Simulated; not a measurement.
## Vibrations at H_i in BiBrO (P4/nmm)

Which modes are local to H_i in BiBrO (P4/nmm), and how do they shift with mass?

Calculated with an electronic-structure code; plane-wave PAW DFT, LDA; finite-displacement force constants among the atoms nearest to a defect, the others at rest.

### Step 1. The structure

The cell holds 49 atoms: 16 Bi, 16 Br, 16 O and 1 H. Cell: a = 10.981 Å, b = 10.981 Å, c = 7.894 Å, α = 90.0°, β = 90.0°, γ = 90.0°. It derives from BiBrO (space group P4/nmm). Nearest the centre at fractional (0.501, 0.375, 0.428): H49 at 0.55 Å, Br8 at 1.43 Å, Br29 at 2.06 Å, Bi27 at 2.63 Å, Br43 at 3.14 Å, Br31 at 3.15 Å, Br18 at 3.54 Å, Br6 at 3.55 Å. The cell carries charge +1.

The cell's shortest repeat is 7.9 Å.

### Step 2. Vibrational modes, charge +1

Forces under small displacements give the force constants. A mode that lives on the defect needs only the atoms around it, at up to six displacements each.

The 5 atoms nearest to the defect's light atom are displaced in turn, the others stay at rest.

phon.qp1/input.yaml

```yaml
crystal:
  lattice:
    - [7.76489605, 7.76489605, 0.0]
    - [-7.76489605, 7.76489605, 0.0]
    - [0.0, 0.0, 7.89423916]
  atoms:
    - { symbol: Bi, position: [0.12564955433, 0.12288540179, 0.84153618651] }
    - { symbol: Bi, position: [0.37064835748, 0.37429262171, 0.8499401975] }
    - { symbol: Bi, position: [0.11897175262, 0.37432366625, 0.15560682548] }
    - { symbol: Bi, position: [0.37530272395, 0.12025607578, 0.15390490834] }
    - { symbol: Br, position: [0.123274881, 0.37430864763, 0.64916076551] }
    - { symbol: Br, position: [0.37404423778, 0.12288052684, 0.64749119983] }
    - { symbol: Br, position: [0.12440230277, 0.12443883764, 0.34917109359] }
    - { symbol: Br, position: [0.37667469447, 0.3742947078, 0.37083377519] }
    - { symbol: O, position: [-0.00013052748, -0.00054512984, -0.00180883734] }
    - { symbol: O, position: [0.24982004213, 0.24988878174, 0.00269623155] }
    - { symbol: O, position: [-0.00015923403, 0.2505663902, -0.0018075714] }
    - { symbol: O, position: [0.25037412662, -0.00104073559, -0.00122438765] }
    - { symbol: Bi, position: [0.12566272933, 0.62569830133, 0.84150577298] }
    - { symbol: Bi, position: [0.37420172597, 0.87429077147, 0.83873116382] }
    - { symbol: Bi, position: [0.12400073648, 0.87426077604, 0.15634453542] }
    - { symbol: Bi, position: [0.37534415172, 0.62832673987, 0.15393430725] }
    - { symbol: Br, position: [0.12515585052, 0.87435280996, 0.64675672712] }
    - { symbol: Br, position: [0.37401899408, 0.6257343454, 0.64754759349] }
    - { symbol: Br, position: [0.12439958439, 0.62421304329, 0.34912961475] }
    - { symbol: Br, position: [0.3751521731, 0.87431011159, 0.34867569762] }
    - { symbol: O, position: [-0.00015619688, 0.49807379977, -0.001830709] }
    - { symbol: O, position: [0.25036729013, 0.74964382047, -0.00120252115] }
    - { symbol: O, position: [-0.00013630083, 0.74920303085, -0.00182008595] }
    - { symbol: O, position: [0.24982336499, 0.49869743982, 0.00270218996] }
    - { symbol: Bi, position: [0.62436472276, 0.12023500731, 0.84235469744] }
    - { symbol: Bi, position: [0.88069618099, 0.37430465285, 0.8407684966] }
    - { symbol: Bi, position: [0.62904793045, 0.37427789663, 0.14641604333] }
    - { symbol: Bi, position: [0.87402268967, 0.12287711757, 0.15482804225] }
    - { symbol: Br, position: [0.62277072805, 0.37430416886, 0.62555166701] }
    - { symbol: Br, position: [0.87526356706, 0.12449817315, 0.64719115811] }
    - { symbol: Br, position: [0.62561013721, 0.1229619471, 0.34887827876] }
    - { symbol: Br, position: [0.87623014289, 0.37431965407, 0.34708413764] }
    - { symbol: O, position: [0.49986025761, -0.00132821809, -0.00180929968] }
    - { symbol: O, position: [0.74983039695, 0.24988205284, -0.0063128816] }
    - { symbol: O, position: [0.49983418133, 0.24967844068, -0.00187335841] }
    - { symbol: O, position: [0.74936251019, -0.0010393592, -0.00246823694] }
    - { symbol: Bi, position: [0.62441365631, 0.62834423026, 0.8423421261] }
    - { symbol: Bi, position: [0.87572419002, 0.87429898923, 0.84000164858] }
    - { symbol: Bi, position: [0.62550041254, 0.87429167361, 0.15762673827] }
    - { symbol: Bi, position: [0.87401557103, 0.62572203994, 0.15484304048] }
    - { symbol: Br, position: [0.62448793462, 0.8743375033, 0.64755017346] }
    - { symbol: Br, position: [0.87531144108, 0.62414194312, 0.6471883023] }
    - { symbol: Br, position: [0.62561437907, 0.62566132924, 0.34889192656] }
    - { symbol: Br, position: [0.8745927899, 0.87436637914, 0.34964565405] }
    - { symbol: O, position: [0.49983608378, 0.49889953396, -0.00185646754] }
    - { symbol: O, position: [0.74935386623, 0.74966545342, -0.00246400931] }
    - { symbol: O, position: [0.49986083639, 0.7499463853, -0.00184008658] }
    - { symbol: O, position: [0.74985950525, 0.49872479194, -0.0062868015] }
    - { symbol: H, position: [0.49982075012, 0.37431906017, 0.49801684531] }
  host:
    repeats: [2, 2, 1]
    atoms:
      - { symbol: Bi, position: [0.25, 0.25, 0.84256344] }
      - { symbol: Bi, position: [0.75, 0.75, 0.84256344] }
      # ... 10 more atoms of the perfect host
total_charge: 1
basis:
  ecutwfc: 420
  xc_grid: 2
hamiltonian:
  xc: lda
kpoints:
  mp_grid: { grid: [1, 1, 1] }
scf:
  occupations: { method: fermi_dirac, width: 0.01 }
  max_iter: 100
output: {}
checkpoint:
  read: "../qp1.relax_smeared.run"
  write: "../phon.qp1.run"
  compress: false
  write_wavefunctions: false
  write_every: 100000
phonons:
  supercell: [1, 1, 1]
  displaced_sites: [1, 7, 26, 28, 48]
```

Started as:

```
dft run input.yaml --threads 4 --pin off --max-ram 7536MiB --backend cpu --events-out ev --progress --plain --runs-dir out
```

Numbers of over 12 decimals in the logs are rounded to 6 here.

Log:

```text
[... repeated set-up lines and file paths are left out, and long positions are rounded to six places ...]
Engine: dft, x86_64-unknown-linux-gnu
Pseudopotentials: kind: paw
Pseudopotential: Bi, paw, valence charge 15, recommended cutoff 420 eV (normal), Bi.paw
Pseudopotential: Br, paw, valence charge 7, recommended cutoff 420 eV (normal), Br.paw
Pseudopotential: O, paw, valence charge 6, recommended cutoff 420 eV (normal), O.paw
Pseudopotential: H, paw, valence charge 1, recommended cutoff 420 eV (normal), H.paw
Functional definition: SPW92
  exchange = slater_x
  correlation = pw_c
Crystal: 49 atoms, lattice volume = 951.944 Å³
Basis set: ecut = 420 eV, 18555 PW (Γ), exchange–correlation on 150×150×108 points (8 copies of the dense FFT grid, shifted against one another)
Bands: 273, of which v1, the nominal top of the filled ones, is band 224 counted from 1 (223 counted from 0)
Symmetry: 1 space group operations
k-points: 1
Non-local potential: Bi, projectors of the file, l = 0: 2, l = 1: 2, l = 2: 2, l = 3: 2
Non-local potential: Br, projectors of the file, l = 0: 2, l = 1: 2, l = 2: 2
Non-local potential: O, projectors of the file, l = 0: 2, l = 1: 2, l = 2: 1
Non-local potential: H, projectors of the file, l = 0: 2, l = 1: 1
PAW form: soft (Blöchl's): semilocal exchange-correlation on the pseudo side does not see the compensation charge
PAW frozen core: Bi, regenerated for the run's functional, and the local potential with it (the file was generated under x = pbe(κ = 0.804, μ = 0.219515), c = pbe(β = 0.066725))
PAW frozen core: Br, regenerated for the run's functional, and the local potential with it (the file was generated under x = pbe(κ = 0.804, μ = 0.219515), c = pbe(β = 0.066725))
PAW frozen core: O, regenerated for the run's functional, and the local potential with it (the file was generated under x = pbe(κ = 0.804, μ = 0.219515), c = pbe(β = 0.066725))
PAW one-centre angular grid: Bi, 590 points (default); XC on 64 Gauss nodes
PAW one-centre angular grid: Br, 110 points (default); XC on 64 Gauss nodes
PAW one-centre angular grid: O, 110 points (default); XC on 64 Gauss nodes
PAW one-centre angular grid: H, 110 points (default); XC on 64 Gauss nodes
Initial density: read from a saved state, or passed on in memory by an earlier SCF of this step, an earlier step, the calling program or the single point that the run made first
Stability of the state it starts from, as read at its close in the unpolarized treatment: not read negative (Ritz values of 1 − χ₀K, real part plus size of imaginary part, from 1.1 to 1.6, by its mixing steps under no symmetry)
Initial wavefunctions: those read from a saved state, or passed on in memory by an earlier step or the calling program
Functional: x = slater, c = lda
iter 1 solved again at ethr=1.00e-12 eV; its pass at ethr=3.10e-3 eV (dr2=6.09e-10 eV) is discarded
SCF iter   1: F=—  HF=-245398.141093 eV  |F-HF|=—  |Δ(HF+E_count)|=         —  Δρ=1.98e-7  dr2=5.69e-10  ethr=1.00e-12  ⟨swp⟩=3.0  Hψ=999  notcnv=0
preconditioner: auto → Resta (q_TF=auto, 2.406 Å⁻¹)  ε∞=3.4  [insulator: Δε(μ)=2.484 eV  Ē_g=16.509 eV  σ=0.010 eV  W_gap=1.00  n_scr=206 (ndim 8)  ℏωp=25.5 eV  f_vac=0.000  D(μ)=0.00/eV (n_scr^D=0)  ε∞_Penn≈3.4]
SCF iter   2: F=—  HF=-245398.141093 eV  |F-HF|=—  |Δ(HF+E_count)|=  5.82e-11  Δρ=9.65e-8  dr2=1.18e-10  ethr=1.00e-12  ⟨swp⟩=1.0  Hψ=273  notcnv=0
SCF iter   3: F=-245398.141093 eV  HF=-245398.141093 eV  |F-HF|=2.91e-11  |Δ(HF+E_count)|=    0.00e0  Δρ=2.80e-8  dr2=1.18e-11  ethr=1.00e-12  ⟨swp⟩=5.0  Hψ=922  notcnv=0
SCF 1 converged in 3 iterations: F = -245398.141093 eV  dr2 = 1.18e-11
[...]
SCF 2 converged in 7 iterations: F = -245398.141058 eV  dr2 = 1.23e-12
[...]
SCF 3 converged in 7 iterations: F = -245398.141064 eV  dr2 = 1.20e-15
[...]
SCF 4 converged in 7 iterations: F = -245398.141054 eV  dr2 = 1.21e-12
[...]
SCF 5 converged in 7 iterations: F = -245398.141068 eV  dr2 = 1.26e-15
[...]
SCF 6 converged in 7 iterations: F = -245398.141052 eV  dr2 = 9.92e-13
[...]
SCF 7 converged in 7 iterations: F = -245398.141062 eV  dr2 = 1.09e-15
[...]
SCF 8 converged in 6 iterations: F = -245398.141090 eV  dr2 = 2.51e-12
[...]
SCF 9 converged in 7 iterations: F = -245398.141068 eV  dr2 = 2.45e-16
[...]
SCF 10 converged in 6 iterations: F = -245398.141092 eV  dr2 = 3.88e-12
[...]
SCF 11 converged in 7 iterations: F = -245398.141066 eV  dr2 = 2.99e-16
[...]
SCF 12 converged in 6 iterations: F = -245398.141085 eV  dr2 = 5.52e-12
[...]
SCF 13 converged in 7 iterations: F = -245398.141077 eV  dr2 = 2.42e-16
[...]
SCF 14 converged in 7 iterations: F = -245398.141083 eV  dr2 = 3.78e-13
[...]
SCF 27 converged in 7 iterations: F = -245398.141059 eV  dr2 = 1.30e-15
[...]
SCF 28 converged in 7 iterations: F = -245398.141060 eV  dr2 = 1.19e-12
[...]
SCF 29 converged in 7 iterations: F = -245398.141062 eV  dr2 = 1.31e-15
[...]
SCF 30 converged in 7 iterations: F = -245398.141060 eV  dr2 = 9.35e-13
[...]
SCF 31 converged in 7 iterations: F = -245398.141055 eV  dr2 = 1.88e-15
SCF converged after 3 iterations
Free energy (F): -245398.141093 eV
Harris-Foulkes:  -245398.141093 eV  (|F-HF|=2.91e-11)
Internal energy: -245398.141093 eV  (E = F + TS)
E sigma→0 (E₀):  -245398.141093 eV
Fermi energy:    9.084565 eV
--- Per-component energies (eV) ---
  E_band       = -1649.137542
  E_kinetic    = 9785.035231
  E_local      = -41844.288644  (includes V_loc(G=0)·N_el)
  E_nonlocal   = 11039.885194
  E_hartree    = 15154.132326
  E_xc         = -7777.021554
  E_vxc        = -5519.442849  (∫ρ·V_xc dr)
  E_paw        = -202570.775512  (= ΣΔE_a)
  E_vpaw       = -5418.622625  (= ΣTr[D̂ρ^β])
  E_aug_tail   = 0.031506  (compensation charges beyond the density's cutoff)
  E_ewald      = -29189.916407
  E_core_change = 4.776767  (= ΣΔE_core)
  E_smearing   = -0.000000  (= −TS)
  E_closure    = 0.000000  (closes the sum)
  E_deformation_potential = 14.968438  (in the stress; not in F)
  Σ components = -245398.141093   (vs F -245398.141093, Δ=0.00e0)
--- Forces (eV/Å), atoms counted from 1 ---
  atom   1  Bi    -0.00323784     0.00203589     0.00028129
  atom   2  Bi    -0.00124651    -0.00268184    -0.00201823
  [... 3 atoms left out ...]
  atom   6  Br     0.00079459     0.00048252    -0.00057932
  [... 1 atom left out ...]
  atom   8  Br     0.00428554     0.00530178     0.00160856
  [... 9 atoms left out ...]
  atom  18  Br     0.00131941     0.00116075    -0.00199447
  [... 8 atoms left out ...]
  atom  27  Bi     0.00075137    -0.00036406     0.00099928
  [... 1 atom left out ...]
  atom  29  Br    -0.00093647    -0.00040456    -0.00144074
  [... 1 atom left out ...]
  atom  31  Br     0.00185970    -0.00186355    -0.00012483
  [... 11 atoms left out ...]
  atom  43  Br    -0.00191632     0.00190368     0.00019037
  [... 1 atom left out ...]
  atom  45  O     -0.00185788     0.00372314    -0.00097849
  [... 3 atoms left out ...]
  atom  49  H     -0.00153697    -0.00162952     0.00109930
  max |Σ_I F_I| component: 2.34e-7 eV/Å
--- Band table (eV) ---
  k-point 0: bands = ["-14.1962", "-14.1721", "-14.1646", "-14.1521", [... 265 left out ...] "14.3410", "14.4602", "14.4883", "14.6498"]
--- Phonons: 30 displaced members + reference (amplitude 0.0025 Å, Σ member SCF iterations 204) ---
  symmetry images taken by strict's conditions (phonons.symmetry_images: auto; settled by no image being taken that strict refuses)
  force constants formed among 5 of 49 sites (Bi 1, Br 7, Bi 26, Br 28, H 48); the other 44 at rest. The modes move the named sites alone.
  the frequencies, the zero-point energy and the sums are of the block with the acoustic sum rule laid on its rows. Row sums over every site: 3.8e-4 eV/Å² at the most
  transpose residual: 7.1e-5 eV/Å²
  largest component of a force at the reference: 5.3e-3 eV/Å on a named site, 5.5e-3 eV/Å on a site at rest
  frequencies among the named sites at Γ of the cell (cm⁻¹): 72.60 82.80 85.18 89.80 90.88 92.01 100.34 123.02 126.05 127.11 132.80 215.51 528.56 659.81 1088.47
  unstable modes among the named sites: 0
  frequencies as built, with no sum rule (cm⁻¹): 72.60 82.80 85.18 89.80 90.88 92.01 100.34 123.02 126.05 127.11 132.81 215.51 528.56 659.81 1088.50
  zero-point energy: 0.224098 eV/cell   skipped modes (ω ≤ 0): 0
  not written: the harmonic force-constant file, the file of eigenvectors (these modes' are written with the force constants), the density of states and the dispersion, which are of every site
```

Elapsed: 72 s, on 4 threads of Intel Xeon 6975P-C (Granite Rapids), shared host; peak memory 1.2 GiB; 4.4 min of CPU time.

Frequencies (cm⁻¹): 73, 83, 85, 90, 91, 92, 100, 123, 126, 127, 133, 216, 529, 660, 1088.

The highest modes, neighbours within 0.3 cm⁻¹ together, with the atoms that hold the largest share of the mass-weighted motion:

```csv
mode (cm⁻¹),modes,mostly on,share
1088,1,H49,0.99
660,1,H49,1.00
529,1,H49,0.99
216,1,2 Br atoms,1.00
133,1,2 Bi atoms,1.00
127,1,2 Bi atoms,1.00
126,1,2 Bi atoms,1.00
123,1,2 Bi atoms,1.00
100,1,2 Bi atoms,1.00
92,1,2 Bi atoms,0.91
91,1,2 Br atoms,1.00
90,1,2 Br atoms,0.99
```

Displacements in the mode at 1088 cm⁻¹, the longest set to 1:

```csv
atom,x,y,z
H49,-0.56,-0.56,-0.60
```

The same force constants with one atom's mass changed (harmonic; one of equivalent atoms and modes; a selection: the three modes with most weight on each atom were tried, and rows pass where the shift fits the atom's share). 0.113 u is the muon, whose zero-point motion makes the harmonic value poor.

```csv
atom,mass (u),new mass (u),mode (cm⁻¹),with the new mass (cm⁻¹),old over new
H49,1.008,0.113,1088,3237,0.336
H49,1.008,0.113,660,1966,0.336
H49,1.008,0.113,529,1571,0.337
H49,1.008,2.014,1088,772,1.410
H49,1.008,2.014,660,467,1.412
H49,1.008,2.014,529,375,1.408
H49,1.008,3.016,1088,633,1.720
H49,1.008,3.016,660,382,1.727
H49,1.008,3.016,529,308,1.716
```

### Step 3. Results

| Quantity | Value |
| --- | --- |
| atoms displaced | 5 |
| highest modes | 1088, 660, 529, 216 cm⁻¹ |
| highest mode lies on | H49, share 0.99 |

In words: The highest mode among the displaced atoms lies at 1088 cm⁻¹, with a share of 0.99 on H49. More than 3 % above the host's highest zone-centre mode (517 cm⁻¹, from a linear-response run of the host's unit cell, which may be at another functional or a lower cutoff, so it is good to some per cent) lie 1088 cm⁻¹ (H49), 660 cm⁻¹ (H49). A mode above the host's spectrum can't spread into the crystal, and holding atoms can only lower the highest mode, so that one is local unless the host has higher modes off the zone centre. In the relaxed cell the nearest neighbours of H49 are Br29 at 1.68 Å, Br8 at 1.68 Å and Bi27 at 3.12 Å. Deuterium moves the 1088 cm⁻¹ mode to 772 cm⁻¹, a ratio of 1.410 against √2 = 1.414 for a hydrogen on a fixed wall. Limits: harmonic modes at zero temperature, the far atoms held, one cell of 49 atoms sampled at the zone centre, and LDA's own bond lengths, which move frequencies by a few per cent.

[Logs are printed without paths, hosts, clocks, repeated set-up lines and the standing remarks that a program may print on its own settings, such as how far it seeks lower states.]

[Hosts, paths, dates, database ids (printed as entryN), source tags and the programs' standing remarks are cut or masked in the printed files.]

[For some hosts the program warned that the k-mesh of the response run may be too coarse for force constants and the static dielectric constant; such warnings are not shown here.]
